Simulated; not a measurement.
## Bands by layer and vacuum level of the (111) face of rock-salt SnS (slab Sn5S6)

Aim: the bands that angle-resolved photoemission would see on the (111) face of rock-salt SnS (slab Sn5S6), and the vacuum level.

Main program and level: unnamed code; DFT, PBEsol, plane-wave PAW, default files, scalar-relativistic, in the first sound run; inputs show where later runs differ.

### Step 1. Starting point

The structure is cubic, space group Fm-3m (No. 225). The conventional cell has a = 5.800 Å, b = 5.800 Å, c = 5.800 Å, α = 90.00°, β = 90.00°, γ = 90.00°. Nearest to Sn lie 6 S at 2.90 Å. Nearest to S lie 6 Sn at 2.90 Å. Farther neighbours and most contacts between anions are not listed.

### Step 2. The crystal that the slab is cut from

The crystal itself, as given and without relaxation, is the reference for what the surface changes.

input.yaml reads:

```yaml
crystal:
  lattice:
    - [0.0, 2.9, 2.9]
    - [2.9, 0.0, 2.9]
    - [2.9, 2.9, 0.0]
  atoms:
    - { symbol: Sn, position: [0.5, 0.5, 0.5] }
    - { symbol: S, position: [0.0, 0.0, 0.0] }
kpoints:
  mp_grid: { grid: [8, 8, 8] }
scf:
  occupations: { method: fermi_dirac, width: 0.02 }
  n_extra_bands: 4
hamiltonian:
  xc: pbesol
  pseudopotentials: { kind: paw }
output:
  forces: true
  stress: true
```

Launch:

```
dft run input.yaml --threads 2 --pin off --max-ram 6144MiB --backend cpu --events-out ev --progress --plain --runs-dir out
```

Numbers of over 12 decimals in the logs are rounded to 6 here.

The log of the run:

```text
scf.n_extra_bands = 4 over 10 filled bands (N_el = 20.0): the run solves 14 bands
Engine: dft, aarch64-unknown-linux-gnu
Pseudopotentials: kind: paw
Pseudopotential: Sn, paw, valence charge 14, recommended cutoff 420 eV (normal), Sn.paw
Pseudopotential: S, paw, valence charge 6, recommended cutoff 420 eV (normal), S.paw
Functional definition: PBEsol
  exchange = pbesol_x
  correlation = pbesol_c
Crystal: 2 atoms, lattice volume = 48.778 Å³
Basis set: ecut = 420 eV, 941 PW (Γ), exchange–correlation on 60×60×60 points (8 copies of the dense FFT grid, shifted against one another)
Bands: 14, of which v1, the nominal top of the filled ones, is band 10 counted from 1 (9 counted from 0)
Symmetry: 48 space group operations
Space group: Fm-3m (ITA 225), of the structure as read, at distance tolerance 3.7e-5 Å
k-points: 29 of 512
Non-local potential: Sn, projectors of the file, l = 0: 2, l = 1: 2, l = 2: 2, l = 3: 2
Non-local potential: S, projectors of the file, l = 0: 2, l = 1: 2, l = 2: 2
PAW form: soft (Blöchl's): semilocal exchange-correlation on the pseudo side does not see the compensation charge
PAW frozen core: Sn, regenerated for the run's functional, and the local potential with it (the file was generated under x = pbe(κ = 0.804, μ = 0.219515), c = pbe(β = 0.066725))
PAW frozen core: S, regenerated for the run's functional, and the local potential with it (the file was generated under x = pbe(κ = 0.804, μ = 0.219515), c = pbe(β = 0.066725))
PAW one-centre angular grid: Sn, 590 points (default); XC on 64 Gauss nodes
PAW one-centre angular grid: S, 110 points (default); XC on 64 Gauss nodes
Initial density: superposition of atomic densities (neutral atoms: chi_scale 0, normalization atom), corrected by the library's trained network
Initial wavefunctions: pseudopotential atomic-orbital guess
Functional: x = pbesol(κ = 0.804, μ = 0.123457), c = pbesol(β = 0.046)
SCF iter   1: F=—  HF=-6835.565773 eV  |F-HF|=—  |Δ(HF+E_count)|=         —  Δρ=4.81e-3  dr2=1.99e-2  ethr=1.77e-3  ⟨swp⟩=6.1  Hψ=2427  notcnv=0
preconditioner: auto → none  [insulator: Δε(μ)=0.680 eV  Ē_g=17.456 eV  σ=0.020 eV  W_gap=1.00  n_scr=14 (ndim 8)  ℏωp=23.8 eV  f_vac=0.000  D(μ)=0.00/eV (n_scr^D=0)  ε∞_Penn≈2.9]
SCF iter   2: F=—  HF=-6835.559101 eV  |F-HF|=—  |Δ(HF+E_count)|=   6.67e-3  Δρ=1.91e-3  dr2=3.44e-3  ethr=9.95e-5  ⟨swp⟩=2.2  Hψ=827  notcnv=0
SCF iter   3: F=—  HF=-6835.558177 eV  |F-HF|=—  |Δ(HF+E_count)|=   9.25e-4  Δρ=3.03e-4  dr2=5.89e-5  ethr=1.72e-5  ⟨swp⟩=2.1  Hψ=619  notcnv=0
SCF iter   4: F=—  HF=-6835.558170 eV  |F-HF|=—  |Δ(HF+E_count)|=   7.35e-6  Δρ=5.82e-5  dr2=1.90e-6  ethr=2.94e-7  ⟨swp⟩=2.7  Hψ=681  notcnv=0
SCF iter   5: F=—  HF=-6835.558169 eV  |F-HF|=—  |Δ(HF+E_count)|=   9.81e-7  Δρ=2.63e-5  dr2=3.56e-7  ethr=9.48e-9  ⟨swp⟩=2.0  Hψ=696  notcnv=0
SCF iter   6: F=-6835.558168 eV  HF=-6835.558168 eV  |F-HF|=1.73e-8  |Δ(HF+E_count)|=   1.99e-7  Δρ=5.61e-6  dr2=1.54e-8  ethr=5.00e-10  ⟨swp⟩=4.9  Hψ=1364  notcnv=0
SCF 1 converged in 6 iterations: F = -6835.558168 eV  dr2 = 1.54e-8
  greatest PAW one-centre occupation: 0.993 electrons in one spin orbital (limit 2), on the Sn atom at site 0 (counted from 0), in its partial waves of l = 2
SCF converged after 6 iterations
Free energy (F): -6835.558168 eV
Harris-Foulkes:  -6835.558168 eV  (|F-HF|=1.73e-8)
Internal energy: -6835.558168 eV  (E = F + TS)
E sigma→0 (E₀):  -6835.558168 eV
Fermi energy:    8.769959 eV
--- Per-component energies (eV) ---
  E_band       = -102.601442
  E_kinetic    = 290.816587
  E_local      = -1057.694727  (includes V_loc(G=0)·N_el)
  E_nonlocal   = -2.374786
  E_hartree    = 602.115342
  E_xc         = -475.949756
  E_vxc        = -184.586371  (∫ρ·V_xc dr)
  E_paw        = -4645.149773  (= ΣΔE_a)
  E_vpaw       = -352.987103  (= ΣTr[D̂ρ^β])
  E_aug_tail   = 0.000001  (compensation charges beyond the density's cutoff)
  E_ewald      = -1547.667846
  E_core_change = 0.346789  (= ΣΔE_core)
  E_smearing   = -0.000000  (= −TS)
  E_closure    = -0.000000  (closes the sum)
  Σ components = -6835.558168   (vs F -6835.558168, Δ=0.00e0)
--- Forces (eV/Å), atoms counted from 1 ---
  atom   1  Sn     0.00000000    -0.00000000     0.00000000
  atom   2  S     -0.00000000     0.00000000     0.00000000
  max |Σ_I F_I| component: 2.81e-29 eV/Å
--- Stress (GPa, compression-positive) ---
       -1.812765       0.000000       0.000000
        0.000000      -1.812765      -0.000000
        0.000000       0.000000      -1.812765
  P = ⅓ Tr σ = -1.8128 GPa (-18.128 kbar)
```

Wall time 4 s (2 threads of Arm Neoverse V1, shared host); peak memory 0.32 GiB.

Numbers from this step:

| Property | Result |
| --- | --- |
| free energy | -6835.5582 eV |
| Fermi energy | 8.770 eV |
| gap by band count | 0.6646 eV |
| symmetry operations | 48 |
| pressure | -1.813 GPa |

At -1.8 GPa the cell is away from the equilibrium volume of this level: left free, it would shrink.

### Step 3. Relaxation

System of this step: Sn5S6. The cell holds 11 atoms: 6 S and 5 Sn. Its edges and angles: a = 4.101 Å, b = 4.101 Å, c = 29.743 Å, α = 90.0°, β = 90.0°, γ = 60.0°. It derives from SnS. How the cell was made: not stoichiometric; both faces alike. Regions: L1, 1 atom (1 S); L2, 1 atom (1 Sn); L3, 1 atom (1 S); mid, 1 atom (1 Sn); rest, 7 atoms (3 Sn and 4 S). Vacuum lies along c.

The cut or typed positions aren't at rest, and spectra shift with geometry, so the relaxation comes first. 5 atoms are held to stand for the bulk.

input.yaml reads:

```yaml
crystal:
  lattice:
    - [4.1012193309, 0.0, 0.0]
    - [2.0506096654, 3.551760127, 0.0]
    - [0.0, 0.0, 29.7431578065]
  atoms:
    - { symbol: S, position: [0.0, 0.0, 0.781462344] }
    - { symbol: Sn, position: [0.666666667, 0.666666667, 0.725169875] }
    - { symbol: S, position: [0.333333333, 0.333333333, 0.668877406] }
    - { symbol: Sn, position: [0.0, 0.0, 0.612584937] }
    - { symbol: S, position: [0.666666667, 0.666666667, 0.556292469] }
    - { symbol: Sn, position: [0.333333333, 0.333333333, 0.5] }
    - { symbol: S, position: [0.0, 0.0, 0.443707531] }
    - { symbol: Sn, position: [0.666666667, 0.666666667, 0.387415063] }
    - { symbol: S, position: [0.333333333, 0.333333333, 0.331122594] }
    - { symbol: Sn, position: [0.0, 0.0, 0.274830125] }
    - { symbol: S, position: [0.666666667, 0.666666667, 0.218537656] }
kpoints:
  mp_grid: { grid: [12, 12, 1] }
scf:
  occupations: { method: fermi_dirac, width: 0.05 }
  n_extra_bands: 10
hamiltonian:
  xc: pbesol
  pseudopotentials: { kind: paw }
output:
  forces: true
  write_potential: true
  volumetric_format: []
relax:
  f_tol: 0.03
  max_steps: 45
  constraints: [{ sites: [3, 4, 5, 6, 7] }]
```

The log of the run:

```text
[...]
Crystal: 11 atoms, lattice volume = 433.255 Å³
Basis set: ecut = 420 eV, 8391 PW (Γ), exchange–correlation on 60×60×400 points (8 copies of the dense FFT grid, shifted against one another)
Bands: 63, of which v1, the nominal top of the filled ones, is band 53 counted from 1 (52 counted from 0)
Symmetry: 12 space group operations
[...]
k-points: 19 of 144
[...]
SCF iter   1: F=—  HF=-35061.319697 eV  |F-HF|=—  |Δ(HF+E_count)|=         —  Δρ=5.51e-3  dr2=1.90e0  ethr=1.77e-3  ⟨swp⟩=9.9  Hψ=5504  notcnv=0  defer=19
[...]
SCF iter   7: F=-35061.208704 eV  HF=-35061.208712 eV  |F-HF|=8.60e-6  |Δ(HF+E_count)|=   1.54e-5  Δρ=2.35e-5  dr2=1.02e-5  ethr=2.12e-8  ⟨swp⟩=13.0  Hψ=12789  notcnv=0
SCF 1 converged in 7 iterations: F = -35061.208704 eV  dr2 = 1.02e-5
[...]
relax step   1: F+E_penalty+E_count = -35061.20870378 eV  Δ(F+E_penalty+E_count) = +0.000e0 eV  max|allowed force component| = 2.259e0 eV/Å  Δτ_max = 0.0000 Å  (7 SCF iters, dr2 threshold 2.25e-5 eV, accepted)
[...]
iter 1 solved again at ethr=2.33e-3 eV; its pass at ethr=3.10e-3 eV (dr2=2.47e0 eV) is discarded
[...]
SCF iter   8: F=-35062.165402 eV  HF=-35062.165407 eV  |F-HF|=4.49e-6  |Δ(HF+E_count)|=   6.02e-6  Δρ=2.96e-5  dr2=6.93e-6  ethr=5.87e-8  ⟨swp⟩=12.4  Hψ=12302  notcnv=0
SCF 2 converged in 8 iterations: F = -35062.165402 eV  dr2 = 6.93e-6
[...]
relax step   2: F+E_penalty+E_count = -35062.16540238 eV  Δ(F+E_penalty+E_count) = -9.567e-1 eV  max|allowed force component| = 4.291e-1 eV/Å  Δτ_max = 0.1947 Å  (8 SCF iters, dr2 threshold 1.00e-4 eV, accepted)
[...]
SCF iter   7: F=-35062.320450 eV  HF=-35062.320451 eV  |F-HF|=1.43e-6  |Δ(HF+E_count)|=   8.60e-7  Δρ=1.17e-5  dr2=1.81e-6  ethr=1.09e-8  ⟨swp⟩=11.8  Hψ=10387  notcnv=0
SCF 3 converged in 7 iterations: F = -35062.320450 eV  dr2 = 1.81e-6
  Residual-converged pass: ⟨swp⟩=1.1  Hψ=1296  notcnv=0  max |occ|·‖R‖ = 7.1e-9 eV (tolerance 1.0e-8 eV)  dr2=1.81e-6  dr2_onsite=1.20e-7  max |Δocc| = 1.7e-10
relax step   3: F+E_penalty+E_count = -35062.32044973 eV  Δ(F+E_penalty+E_count) = -1.550e-1 eV  max|allowed force component| = 1.911e-1 eV/Å  Δτ_max = 0.1949 Å  (7 SCF iters, dr2 threshold 1.15e-5 eV, accepted)
[...]
relax step   4: F+E_penalty+E_count = -35062.36063845 eV  Δ(F+E_penalty+E_count) = -4.019e-2 eV  max|allowed force component| = 3.110e-2 eV/Å  Δτ_max = 0.1543 Å  (7 SCF iters, dr2 threshold 2.28e-6 eV, accepted)
SCF iter   1: F=—  HF=-35062.360962 eV  |F-HF|=—  |Δ(HF+E_count)|=         —  Δρ=1.99e-4  dr2=6.18e-4  ethr=1.45e-6  ⟨swp⟩=3.0  Hψ=2847  notcnv=0  defer=58
[...]
SCF iter   6: F=-35062.360841 eV  HF=-35062.360841 eV  |F-HF|=2.80e-8  |Δ(HF+E_count)|=   1.58e-7  Δρ=2.35e-6  dr2=4.38e-8  ethr=9.43e-11  ⟨swp⟩=10.1  Hψ=8870  notcnv=0
SCF 5 converged in 6 iterations: F = -35062.360841 eV  dr2 = 4.38e-8
relax step   5: F+E_penalty+E_count = -35062.36084123 eV  Δ(F+E_penalty+E_count) = -2.028e-4 eV  max|allowed force component| = 8.670e-3 eV/Å  Δτ_max = 0.0109 Å  (6 SCF iters, accepted)
NSCF: frozen V_eff on 19 k-points
the band table was solved once a step of the walk had ended and its energy, with any forces and stress, was formed, with the checks that follow a solve (5991 applications of the Hamiltonian). They found nothing against the state; the energy, forces and stress were not computed again (output.eigenvalues in the input reference)
WARN: The output density's exchange-correlation potential varies sharply where the density is thin. Do not read a vacuum level from v_tot or v_xc, or from such a field of the output density. On a cell that repeats whose density bears no net charge and no dipole along the vacuum's axis use v_es (v_loc + v_h of the components); under efield.dipole_correction with no amplitude use v_es + v_field, which holds any externa [...]
SCF converged after 6 iterations
Free energy (F): -35062.360841 eV
[...]
Internal energy: -35062.297464 eV  (E = F + TS)
E sigma→0 (E₀):  -35062.329152 eV
Entropy (-TS):   -0.063378 eV (-5.762 meV/atom)
Fermi energy:    2.679376 eV
[...]
--- Forces (eV/Å), atoms counted from 1 ---
  atom   1  S     -0.00000000    -0.00000000     0.00570216
  atom   2  Sn     0.00000000     0.00000000    -0.00866953
  atom   3  S     -0.00000000     0.00000000     0.00268359
  atom   4  Sn     0.00000000     0.00000000    -0.04768429
  atom   5  S     -0.00000000    -0.00000000    -0.28758706
  atom   6  Sn     0.00000000    -0.00000000     0.00000000
  atom   7  S      0.00000000     0.00000000     0.28758706
  atom   8  Sn    -0.00000000    -0.00000000     0.04768429
  atom   9  S      0.00000000     0.00000000    -0.00268359
  atom  10  Sn    -0.00000000    -0.00000000     0.00866953
  atom  11  S      0.00000000     0.00000000    -0.00570216
  max |Σ_I F_I| component: 3.70e-17 eV/Å
--- Band table (eV; the first three rows and the last of 19) ---
  k-point 0: bands = [... 49 lower, 1.3045, 1.7067, 2.1273, 2.3828, 2.5885, 2.8893, 4.2238, 4.3774, ... 6 higher]
  k-point 1: bands = [... 49 lower, 1.4377, 1.9257, 2.3207, 2.5655, 2.6495, 3.2524, 3.7482, 4.3405, ... 6 higher]
  k-point 2: bands = [... 49 lower, 1.6207, 1.8469, 2.1910, 2.5774, 2.7189, 3.7944, 4.2930, 4.6533, ... 6 higher]
  k-point 18: bands = [... 49 lower, 1.6586, 1.9465, 1.9465, 2.4685, 2.4685, 5.1422, 5.1422, 5.2095, ... 6 higher]
--- Relaxed structure (5 steps of the walk, 5 accepted, 0 SCFs on fresh bases) ---
  F+E_penalty+E_count = -35062.36084123 eV   max|allowed force component| = 8.670e-3 eV/Å
  atoms:
    - { symbol: S, position: [-2.006168132524894e-17, -1.5215866528497068e-17, 0.763407] }
    - { symbol: Sn, position: [0.666667, 0.666667, 0.722790] }
    - { symbol: S, position: [0.333333, 0.333333, 0.660073] }
    - { symbol: Sn, position: [-1.5215866528457677e-17, -1.5215866528457677e-17, 0.612585] }
    - { symbol: S, position: [0.666667, 0.666667, 0.556292] }
    - { symbol: Sn, position: [0.333333, 0.333333, 0.500000] }
    - { symbol: S, position: [-1.5215866528457677e-17, -1.5215866528457677e-17, 0.443708] }
    - { symbol: Sn, position: [0.666667, 0.666667, 0.387415] }
    - { symbol: S, position: [0.333333, 0.333333, 0.339927] }
[...]
- { symbol: S, position: [0.666667, 0.666667, 0.236593] }
```

Elapsed: 85 s, on 2 threads; peak memory 0.92 GiB; 2.8 min of CPU time.

The steps of the relaxation:

```csv
step,energy less that of the first step (eV),largest force component (eV/Å)
1,0.0000,2.2591
2,-0.9567,0.4291
3,-1.1117,0.1911
4,-1.1519,0.0311
5,-1.1521,0.0087
```

Forces are held to the 12 operations that the run works with; a distortion that breaks them can't arise in this run.

The atoms that moved most (Å):

```csv
atom,dx,dy,dz,length
S11,0.000,0.000,0.537,0.537
S1,0.000,0.000,-0.537,0.537
S9,0.000,0.000,0.262,0.262
S3,0.000,0.000,-0.262,0.262
Sn10,0.000,0.000,0.071,0.071
Sn2,0.000,0.000,-0.071,0.071
```

Numbers from this step:

```yaml
free_energy: -35062.3608 eV
energy_at_zero_smearing: -35062.3292 eV
smearing_term_ts: 0.06338 eV
fermi_energy: 2.679 eV
symmetry_operations: 12
work_function_upper_face: 5.697 eV
work_function_lower_face: 5.697 eV
```

Moves this large partly reflect the lattice, which isn't this functional's own: the parent crystal stands at -1.8 GPa.

### Step 4. Layer-resolved bands, DOS and potential

The main run: bands along the zone's path, each state's share in the top and middle regions, the DOS and the planar potential.

input.yaml reads:

```yaml
crystal:
  lattice:
    - [4.1012193309, 0.0, 0.0]
    - [2.0506096654, 3.551760127, 0.0]
    - [0.0, 0.0, 29.7431578065]
  atoms:
    - { symbol: S, position: [0.0, 0.0, 0.7634070836] }
    - { symbol: Sn, position: [0.6666666667, 0.6666666667, 0.7227900711] }
    - { symbol: S, position: [0.3333333333, 0.3333333333, 0.6600733041] }
    - { symbol: Sn, position: [0.0, 0.0, 0.612584937] }
    - { symbol: S, position: [0.6666666667, 0.6666666667, 0.556292469] }
    - { symbol: Sn, position: [0.3333333333, 0.3333333333, 0.5] }
    - { symbol: S, position: [0.0, 0.0, 0.443707531] }
    - { symbol: Sn, position: [0.6666666667, 0.6666666667, 0.387415063] }
    - { symbol: S, position: [0.3333333333, 0.3333333333, 0.3399266959] }
    - { symbol: Sn, position: [0.0, 0.0, 0.2772099289] }
    - { symbol: S, position: [0.6666666667, 0.6666666667, 0.2365929164] }
kpoints:
  mp_grid: { grid: [12, 12, 1] }
scf:
  occupations: { method: fermi_dirac, width: 0.05 }
  n_extra_bands: 15
hamiltonian:
  xc: pbesol
  pseudopotentials: { kind: paw }
output:
  forces: true
  write_potential: true
  volumetric_format: []
  efg: { contact_densities: true }
  dos:
    projected: true
    de: 0.05
    e_range: [-30, 12]
    method: { smearing: { sigma: 0.15, scheme: gaussian } }
  eigenstates:
    kpoints:
      - [-0.33333333, 0.33333333, 0.0]
      - [-0.375, 0.3125, 0.0]
      - [-0.41666667, 0.29166667, 0.0]
      - [-0.45833333, 0.27083333, 0.0]
      - [0.5, 0.25, 0.0]
      - [0.45833333, 0.22916667, 0.0]
      # [... 30 more points ...]
      - [-0.375, 0.25, 0.0]
      - [-0.35416667, 0.29166667, 0.0]
    e_range: [-8.0, 4.0]
    unfold:
      supercell_matrix: [[1, 0, 0], [0, 1, 0], [0, 0, 1]]
      layers:
        axis: 3
        edges: [0.102108, 0.308568, 0.428024, 0.571976, 0.691431, 0.897891]
```

The log of the run:

```text
[...]
Sn: output.efg is read without spin–orbit coupling, which moves field gradients at and beside such atoms by some per cent and up to a factor of two; PAW files take it under magnetization.noncollinear and magnetization.spin_orbit
[...]
Crystal: 11 atoms, lattice volume = 433.255 Å³
Basis set: ecut = 420 eV, 8391 PW (Γ), exchange–correlation on 60×60×400 points (8 copies of the dense FFT grid, shifted against one another)
Bands: 68, of which v1, the nominal top of the filled ones, is band 53 counted from 1 (52 counted from 0)
Symmetry: 12 space group operations
[...]
k-points: 19 of 144
[...]
SCF iter   1: F=—  HF=-35062.428250 eV  |F-HF|=—  |Δ(HF+E_count)|=         —  Δρ=5.16e-3  dr2=4.75e-1  ethr=1.77e-3  ⟨swp⟩=7.8  Hψ=5758  notcnv=0  defer=59
[...]
SCF iter  11: F=-35062.360841 eV  HF=-35062.360841 eV  |F-HF|=7.57e-10  |Δ(HF+E_count)|=   5.70e-9  Δρ=6.00e-7  dr2=4.93e-9  ethr=9.43e-11  ⟨swp⟩=18.4  Hψ=10634  notcnv=0
SCF 1 converged in 11 iterations: F = -35062.360841 eV  dr2 = 4.93e-9
[...]
SCF converged after 11 iterations
Free energy (F): -35062.360841 eV
[...]
Internal energy: -35062.297463 eV  (E = F + TS)
E sigma→0 (E₀):  -35062.329152 eV
Entropy (-TS):   -0.063378 eV (-5.762 meV/atom)
Fermi energy:    2.679385 eV
[...]
--- Forces (eV/Å), atoms counted from 1 ---
  atom   1  S     -0.00000000    -0.00000000     0.00572230
  atom   2  Sn     0.00000000     0.00000000    -0.00869281
  atom   3  S     -0.00000000    -0.00000000     0.00269876
  atom   4  Sn     0.00000000     0.00000000    -0.04770733
  atom   5  S     -0.00000000    -0.00000000    -0.28756014
  atom   6  Sn    -0.00000000    -0.00000000     0.00000000
  atom   7  S      0.00000000     0.00000000     0.28756014
  atom   8  Sn    -0.00000000    -0.00000000     0.04770733
  atom   9  S      0.00000000     0.00000000    -0.00269876
  atom  10  Sn    -0.00000000    -0.00000000     0.00869281
  atom  11  S      0.00000000     0.00000000    -0.00572230
  max |Σ_I F_I| component: 2.20e-17 eV/Å
--- PAW observables at the nuclei: V_zz in 10²¹ V/m², potentials from the cell's mean, atoms counted from 1 ---
  atom   1  S  V_zz =    -6.676802   η = 0.0000   by run symmetry: allowed
            electrostatic potential = -1628.755263 V   contact ρ = 19704.920576 e/Å³
  atom   2  Sn V_zz =    +0.916930   η = 0.0000   by run symmetry: allowed
            electrostatic potential = -8164.684847 V   contact ρ = 1234653.483083 e/Å³
  atom   3  S  V_zz =    -4.007586   η = 0.0000   by run symmetry: allowed
            electrostatic potential = -1628.291306 V   contact ρ = 19705.124898 e/Å³
  atom   4  Sn V_zz =    +0.590518   η = 0.0000   by run symmetry: allowed
            electrostatic potential = -8164.554606 V   contact ρ = 1234678.915350 e/Å³
  atom   5  S  V_zz =    -1.659939   η = 0.0000   by run symmetry: allowed
            electrostatic potential = -1628.229222 V   contact ρ = 19705.146182 e/Å³
  atom   6  Sn V_zz =    -1.170319   η = 0.0000   by run symmetry: allowed
            electrostatic potential = -8164.435040 V   contact ρ = 1234694.393916 e/Å³
  atom   7  S  V_zz =    -1.659939   η = 0.0000   by run symmetry: allowed
            electrostatic potential = -1628.229222 V   contact ρ = 19705.146182 e/Å³
  atom   8  Sn V_zz =    +0.590518   η = 0.0000   by run symmetry: allowed
            electrostatic potential = -8164.554606 V   contact ρ = 1234678.915350 e/Å³
  atom   9  S  V_zz =    -4.007586   η = 0.0000   by run symmetry: allowed
            electrostatic potential = -1628.291306 V   contact ρ = 19705.124898 e/Å³
  atom  10  Sn V_zz =    +0.916930   η = 0.0000   by run symmetry: allowed
            electrostatic potential = -8164.684847 V   contact ρ = 1234653.483083 e/Å³
  atom  11  S  V_zz =    -6.676802   η = 0.0000   by run symmetry: allowed
            electrostatic potential = -1628.755263 V   contact ρ = 19704.920576 e/Å³
--- Band table (eV; the first three rows and the last of 19) ---
  k-point 0: bands = [... 49 lower, 1.3045, 1.7067, 2.1273, 2.3828, 2.5885, 2.8893, 4.2238, 4.3774, ... 11 higher]
  k-point 1: bands = [... 49 lower, 1.4377, 1.9257, 2.3207, 2.5655, 2.6495, 3.2524, 3.7482, 4.3405, ... 11 higher]
  k-point 2: bands = [... 49 lower, 1.6207, 1.8469, 2.1910, 2.5774, 2.7189, 3.7944, 4.2930, 4.6533, ... 11 higher]
  k-point 18: bands = [... 49 lower, 1.6586, 1.9465, 1.9465, 2.4685, 2.4685, 5.1423, 5.1423, 5.2095, ... 11 higher]
```

Elapsed: 63 s, on 2 threads; peak memory 1.2 GiB; 2.1 min of CPU time.

Numbers from this step:

| Quantity | Value |
| --- | --- |
| zero of energy | Fermi level |
| share of occupied states in no projected shell | 0.0037 of the occupied states in the window |
| DOS at the Fermi level | 7.419 states/eV/cell |

(Part 1 of 3 ends here.)

[Logs are printed without paths, hosts, clocks, repeated set-up lines and the standing remarks that a program may print on its own settings, such as how far it seeks lower states.]

[Hosts, paths, dates, database ids (printed as entryN), source tags and the programs' standing remarks are cut or masked in the printed files.]

[Maps of the electrostatic potential energy from the program leave out the sawtooth potential of an applied field or a dipole correction, so their vacuum need not be flat; work functions include it.]
